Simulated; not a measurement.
# How LiF (Griceite, Fm-3m) expands on warming, part 2 of 5

Aim: the lattice, expansion, heat capacity and bulk modulus of LiF (Griceite) as it warms.

Experimental results on record:
- volume expansion coefficient 99.6 1e-6/K and heat capacity C_P per formula unit 42 J/mol/K near room temperature (given in “High-Throughput Prediction of Finite-Temperature Properties using the Quasi-Harmonic Approximation”, 2016, arXiv:1603.06924)
- volume expansion coefficient 106.5 1e-6/K near room temperature (given in “Descriptors for thermal expansion in solids”, 2017, arXiv:1701.03966)

DFT LDA, scalar-relativistic, plane waves, PAW.

So far. Step 2 (A first coarse run): The start is under -6.5 GPa at this level and looks like an insulator or semiconductor on this mesh.

## Step 4: A second relaxation

The relaxation is run once more from where the first one ended, as the script does after a large change of volume or of the gap, with mesh and occupations reviewed.

Input file input.yaml:

```yaml
crystal:
  lattice:
    - [0.0, 1.9544544194, 1.9544544194]
    - [1.9544544194, 0.0, 1.9544544194]
    - [1.9544544194, 1.9544544194, 0.0]
  atoms:
    - { symbol: Li, position: [0.0, 0.0, 0.0] }
    - { symbol: F, position: [0.5, 0.5, 0.5] }
kpoints:
  mp_grid: { grid: [10, 10, 10] }
hamiltonian:
  xc: lda
scf:
  occupations: { method: gaussian, width: 0.02 }
output:
  forces: true
  stress: true
  eigenvalues: true
  write_density: true
  write_potential: true
  elf: true
  volumetric_format: npy
relax:
  adjacent_minimum: "off"
  f_tol: 0.005
  max_steps: 80
  cell: { stress_tol: 0.05 }
```

The run is started by

```
$ dft run input.yaml --threads 4 --pin off --max-ram 8192MiB --backend cpu --events-out ev --progress --plain --runs-dir out
```

Numbers of over 12 decimals in the logs are rounded to 6 here.

Output:

```text
[...]
Crystal: 2 atoms, lattice volume = 14.932 Å³
Basis set: ecut = 420 eV, 283 PW (Γ)
Bands: 9, of which v1, the nominal top of the filled ones, is band 5 counted from 1 (4 counted from 0)
Symmetry: 48 space group operations
[...]
k-points: 47 of 1000
[...]
SCF iter   1: F=—  HF=-998.718425 eV  |F-HF|=—  |Δ(HF+E_count)|=         —  Δρ=2.23e-2  dr2=4.97e-2  ethr=1.77e-3  ⟨swp⟩=5.1  Hψ=2622  notcnv=0
[...]
SCF iter   6: F=-998.696913 eV  HF=-998.696913 eV  |F-HF|=3.77e-10  |Δ(HF+E_count)|=   1.54e-7  Δρ=2.32e-6  dr2=4.83e-10  ethr=1.00e-9  ⟨swp⟩=7.6  Hψ=2472  notcnv=0
SCF 1 converged in 6 iterations: F = -998.696913 eV  dr2 = 4.83e-10
[...]
relax step   1: F+E_penalty+E_count = -998.69691309 eV  Δ(F+E_penalty+E_count) = +0.000e0 eV  max|allowed force component| = 1.481e-29 eV/Å  Δτ_max = 0.0000 Å  P = -0.006 GPa  Ω = 14.932 Å³  (6 SCF iters, dr2 threshold 1.00e-7 eV, accepted)
[...]
SCF iter   4: F=-998.696913 eV  HF=-998.696913 eV  |F-HF|=2.16e-12  |Δ(HF+E_count)|=  9.21e-12  Δρ=1.58e-7  dr2=2.99e-12  ethr=1.00e-12  ⟨swp⟩=4.6  Hψ=1312  notcnv=0
SCF 2 converged in 4 iterations: F = -998.696913 eV  dr2 = 2.99e-12
relax step   2: F+E_penalty+E_count = -998.69691309 eV  Δ(F+E_penalty+E_count) = -1.121e-10 eV  max|allowed force component| = 1.639e-29 eV/Å  Δτ_max = 0.0000 Å  P = -0.006 GPa  Ω = 14.932 Å³  stress off target by 6.38e-3 GPa  SCF on the basis re-selected at this cell (its energy is not comparable with the rows above)  (4 SCF iters)
basis re-selected at this cell: Δ(F+E_penalty+E_count) = -1.121e-10 eV, ΔP = -0.000 GPa vs the last step (what re-selecting the basis moved, of the pressure what is left beyond the Pulay correction that the steps carried, after the strain that the cell walked since its last selection, with what the two solves' SCF thresholds leave and, on support functions, any second-order correction that the steps lacked; it is no  [...]
SCF converged after 4 iterations
Free energy (F): -998.696913 eV
[...]
Internal energy: -998.696913 eV  (E = F + TS)
E sigma→0 (E₀):  -998.696913 eV
Fermi energy:    6.199140 eV
[...]
--- Stress (GPa, compression-positive) ---
       -0.006385       0.000000      -0.000000
       -0.000000      -0.006385       0.000000
        0.000000      -0.000000      -0.006385
  P = ⅓ Tr σ = -0.0064 GPa (-0.064 kbar)
--- Band table (eV; the first three rows and the last of 47) ---
[...]
--- Relaxed structure (1 steps of the walk, 1 accepted, 1 SCFs on fresh bases) ---
[...]
cell:  # Å, volume = 14.9316 Å³
    - [0.0, 1.9544544194, 1.9544544194]
    - [1.9544544194, 0.0, 1.9544544194]
    - [1.9544544194, 1.9544544194, 0.0]
  atoms:
    - { symbol: Li, position: [0.0, 0.0, 0.0] }
    - { symbol: F, position: [0.5, 0.5, 0.5] }
```

Elapsed: 0.46 s, on 4 threads of Arm Neoverse V2, shared host; peak memory 0.22 GiB.

Little changed from the start: no atom moved by 0.005 Å and no cell edge by 0.1 %.

Numbers from this step:

| Quantity | Value |
| --- | --- |
| pressure | -0.006385 GPa |

Electrostatic potential energy in the ac plane of the conventional cell at fractional y = 0.000, with atoms of Li and F within 0.2 Å of it. With pseudopotentials it is smooth inside the atoms' cores, unlike the true potential.

Values in eV, 14 rows by 14 columns, each cell a mean:
```
-27 -18  -5   5   3 -20 -37 -38 -32 -10   6   2 -10 -23
-13  -7   2   6   7  -4 -20 -25 -15   3   7   5  -2 -10
  1   4   6   7   8   7   3   1   5   8   8   7   5   2
  6   7   7   8   7   6   5   5   6   7   8   8   7   6
-14  -5   6   7   6   2  -5  -7  -2   4   7   8   3 -10
-36 -27  -5   7   4  -7 -18 -22 -14  -2   6   5 -15 -32
-40 -36 -14   6   1 -13 -27 -32 -22  -7   5   1 -25 -38
-38 -32 -10   6   2 -10 -23 -27 -18  -5   5   3 -20 -37
-25 -15   3   7   5  -2 -10 -13  -7   2   6   7  -4 -20
  1   5   8   8   7   5   2   1   4   6   7   8   7   3
  5   6   7   8   8   7   6   6   7   7   8   7   6   5
 -7  -2   4   7   8   3 -10 -14  -5   6   7   6   2  -5
-22 -14  -2   6   5 -15 -32 -36 -27  -5   7   4  -7 -18
-32 -22  -7   5   1 -25 -38 -40 -36 -14   6   1 -13 -27
```
Columns run along a (3.9 Å; values clipped at the 3rd and 97th percentile), rows up along c (3.9 Å), edges of the conventional cell, whose origin can differ from the input's. Atoms in or near the plane, at fractional coordinates: Li at (0.00, 0.00), Li at (0.50, 0.50), F at (0.50, 0.00), F at (0.00, 0.50).

Valence density in the ac plane of the conventional cell at fractional y = 0.000, with atoms of Li and F within 0.2 Å of it. It is the smooth field of the valence electrons, not physical close to the nuclei.

Ten even steps from '_' (0 e/Å³) to '@' (13 e/Å³), each cell a mean:
```
==..______::**##==..______--
____________::::..__________
____________________________
____________________________
..________________________..
++--________..::..______..==
@@++..______==**::______::##
##==..______--==..______::**
::..______________________::
____________________________
____________________________
____________....____________
::..______..==++--________..
**::______::##@@++..______==
```
Columns run along a (3.9 Å), rows up along c (3.9 Å), edges of the conventional cell, whose origin can differ from the input's. Atoms in or near the plane, at fractional coordinates: Li at (0.00, 0.00), Li at (0.50, 0.50), F at (0.50, 0.00), F at (0.00, 0.50).

ELF in the ac plane of the conventional cell at fractional y = 0.000, with atoms of Li and F within 0.2 Å of it. It is the smooth field of the valence electrons, not physical close to the nuclei.

Values, 14 rows by 14 columns, each cell a mean:
```
0.92 0.62 0.12 0.24 0.67 0.79 0.69 0.64 0.76 0.78 0.52 0.11 0.31 0.80
0.38 0.18 0.04 0.17 0.54 0.74 0.79 0.79 0.79 0.70 0.37 0.07 0.09 0.31
0.11 0.09 0.06 0.08 0.28 0.54 0.67 0.71 0.64 0.44 0.15 0.05 0.07 0.11
0.55 0.48 0.30 0.10 0.08 0.17 0.24 0.25 0.21 0.11 0.05 0.15 0.37 0.52
0.79 0.75 0.61 0.30 0.06 0.04 0.12 0.18 0.10 0.03 0.11 0.44 0.70 0.78
0.71 0.77 0.75 0.48 0.09 0.18 0.62 0.74 0.48 0.10 0.21 0.64 0.79 0.76
0.51 0.71 0.79 0.55 0.11 0.38 0.92 0.97 0.74 0.18 0.25 0.71 0.79 0.64
0.64 0.76 0.78 0.52 0.11 0.31 0.80 0.92 0.62 0.12 0.24 0.67 0.79 0.69
0.79 0.79 0.70 0.37 0.07 0.09 0.31 0.38 0.18 0.04 0.17 0.54 0.74 0.79
0.71 0.64 0.44 0.15 0.05 0.07 0.11 0.11 0.09 0.06 0.08 0.28 0.54 0.67
0.25 0.21 0.11 0.05 0.15 0.37 0.52 0.55 0.48 0.30 0.10 0.08 0.17 0.24
0.18 0.10 0.03 0.11 0.44 0.70 0.78 0.79 0.75 0.61 0.30 0.06 0.04 0.12
0.74 0.48 0.10 0.21 0.64 0.79 0.76 0.71 0.77 0.75 0.48 0.09 0.18 0.62
0.97 0.74 0.18 0.25 0.71 0.79 0.64 0.51 0.71 0.79 0.55 0.11 0.38 0.92
```
Columns run along a (3.9 Å), rows up along c (3.9 Å), edges of the conventional cell, whose origin can differ from the input's. Atoms in or near the plane, at fractional coordinates: Li at (0.00, 0.00), Li at (0.50, 0.50), F at (0.50, 0.00), F at (0.00, 0.50).

## Step 5: Relaxing to small residual forces and stress

The relaxation is repeated with tighter thresholds on force and stress, since phonons are sensitive to what is left; a change of mesh or smearing in the input moves the cell too.

input.yaml, the sections that differ from step 4:

```yaml
kpoints:
  mp_grid: { grid: [12, 12, 12] }
scf:
  occupations: { method: fixed }
output:
  forces: true
  stress: true
  eigenvalues: true
relax:
  adjacent_minimum: "off"
  f_tol: 0.001
  max_steps: 60
  cell: { stress_tol: 0.01 }
# crystal, hamiltonian: as in step 4
```

Output:

```text
[...]
Crystal: 2 atoms, lattice volume = 14.932 Å³
Basis set: ecut = 420 eV, 283 PW (Γ)
Bands: 9, of which v1, the nominal top of the filled ones, is band 5 counted from 1 (4 counted from 0)
Symmetry: 48 space group operations
[...]
k-points: 72 of 1728
[...]
P = ⅓ Tr σ = -0.0052 GPa (-0.052 kbar)
--- Band table (eV; the first three rows and the last of 72) ---
[...]
--- Relaxed structure (1 steps of the walk, 1 accepted, 1 SCFs on fresh bases) ---
[...]
cell:  # Å, volume = 14.9316 Å³
    - [0.0, 1.9544544194, 1.9544544194]
    - [1.9544544194, 0.0, 1.9544544194]
    - [1.9544544194, 1.9544544194, 0.0]
  atoms:
    - { symbol: Li, position: [0.0, 0.0, 0.0] }
    - { symbol: F, position: [0.5, 0.5, 0.5] }
[key lines of the parts left out:]
SCF converged after 4 iterations
Free energy (F): -998.696940 eV
Fermi energy:    1.350763 eV
```

It took 0.53 s on 4 threads; peak memory 0.23 GiB.

Little changed from the start: no atom moved by 0.005 Å and no cell edge by 0.1 %.

This step gave:

- pressure: -0.005168 GPa

The residual pressure is -0.0052 GPa, small enough for phonons.

(Part 2 of 5 ends here.)

[Logs are printed without paths, hosts, clocks, repeated set-up lines and the standing remarks that a program may print on its own settings, such as how far it seeks lower states.]

[Hosts, paths, dates, database ids (printed as entryN), source tags and the programs' standing remarks are cut or masked in the printed files.]

[A step with changed settings may run another functional than the one named; its input shows which.]
